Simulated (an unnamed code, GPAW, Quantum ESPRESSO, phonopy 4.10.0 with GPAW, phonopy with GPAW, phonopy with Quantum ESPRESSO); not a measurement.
# GaP: vibrational entropy S against temperature, fitted and tested on a withheld row

System: GaP, 1 Ga and 1 P in the cell, space group F-43m. Cell as run: a = 3.920, b = 3.920, c = 3.920 Å, angles 60.0, 60.0, 60.0°, 2 atoms.

Method: DFT PBE, scalar-relativistic, plane waves, GPAW PAW setups (phonopy 4.10.0 with GPAW 26.7.0). Settings shared by all rows: cutoff 600 eV, smearing width 0.01 eV, 4×4×4 k-mesh, own relaxed cell on, 2×2×2 supercell, displacement 0.03 Å, n displaced cells 2. These are harmonic frequencies at zero temperature: anharmonic shifts and linewidths and thermal expansion are left out. The q mesh stands for a supercell only 7.8 Å across, so branches between the solved wavevectors are rough.

Harmonic thermodynamic functions per atom, summed by phonopy over a mesh off the zone centre; melting is ignored.

Results; the value marked ? is withheld:

```
temperature (K)  vibrational entropy S (J/mol-atom/K)
              0                                  0.00
             50                                  2.66
            100                                  8.17
            200                                 18.75
            300                                     ?
            400                                 33.58
            500                                 38.82
            600                                 43.18
            700                                 46.92
            800                                 50.18
            900                                 53.06
           1000                                 55.66
```

Q: Fit the rows given and predict the vibrational entropy S at temperature = 300 K.

**Law.** At high temperature the harmonic entropy is S = 3R [ln(T/θ₀) + 1] + b/T², with kθ₀ the geometric mean of ħω, so S − 3R ln T is a straight line in 1/T² (3R = 24.943 J/(mol K), T in K). Only rows from 300 K up are used. In symbols, S − 3R ln T = c0 + c1 (10⁴/T²), with vibrational entropy S in J/mol-atom/K.

**Fit.** Least squares on 7 rows: the means are 0.026951 for 10⁴/T² and -116.392 for S − 3R ln T; the sums about the means are Sxx = 0.00210642 and Sxy = 0.0312371. So c1 = Sxy/Sxx = 14.8294 and c0 = -116.392 − c1 × 0.026951 = -116.792.

```
temperature (K)    10⁴/T²  S − 3R ln T  computed     fit  computed − fit
            400    0.0625    -115.8675     33.58  33.582          -0.002
            500      0.04    -116.1935     38.82  38.815           0.005
            600  0.027778    -116.3812     43.18  43.181          -0.001
            700  0.020408    -116.4862     46.92  46.917           0.003
            800  0.015625    -116.5569     50.18  50.177           0.003
            900  0.012346    -116.6149     53.06  53.066          -0.006
           1000      0.01    -116.6429     55.66  55.659           0.001
```

The intercept is 3R (1 − ln θ₀), so θ₀ = exp(1 − c0/3R) = 294 K, or 204 cm⁻¹.

**Prediction.** At temperature = 300 K, 10⁴/T² = 0.11111, the fit gives S − 3R ln T = -115.1443, so the law predicts 27.127 J/mol-atom/K. The computed value is 27.09 J/mol-atom/K, 0.037 below the prediction (0.1 % of it). The row lies beyond the fitted rows, so this is an extrapolation.

So the prediction fails: the law follows the fitted rows but not this one.

Cost of the run (GPAW, forces on displaced supercells, PBE, GaP, 2 atoms in the unit cell, k-mesh 4×4×4, supercell 2×2×2): 85 s of wall time on 8 MPI ranks of AMD EPYC 7B13 (Zen 3), shared host.

[Host names and launcher messages were left out of these logs when they were recorded.]

[Logs are printed without paths, hosts, clocks, repeated set-up lines and the standing remarks that a program may print on its own settings, such as how far it seeks lower states.]

[Hosts, paths, dates, database ids (printed as entryN), source tags and the programs' standing remarks are cut or masked in the printed files.]

[This study's Quantum ESPRESSO runs used version 7.5.]
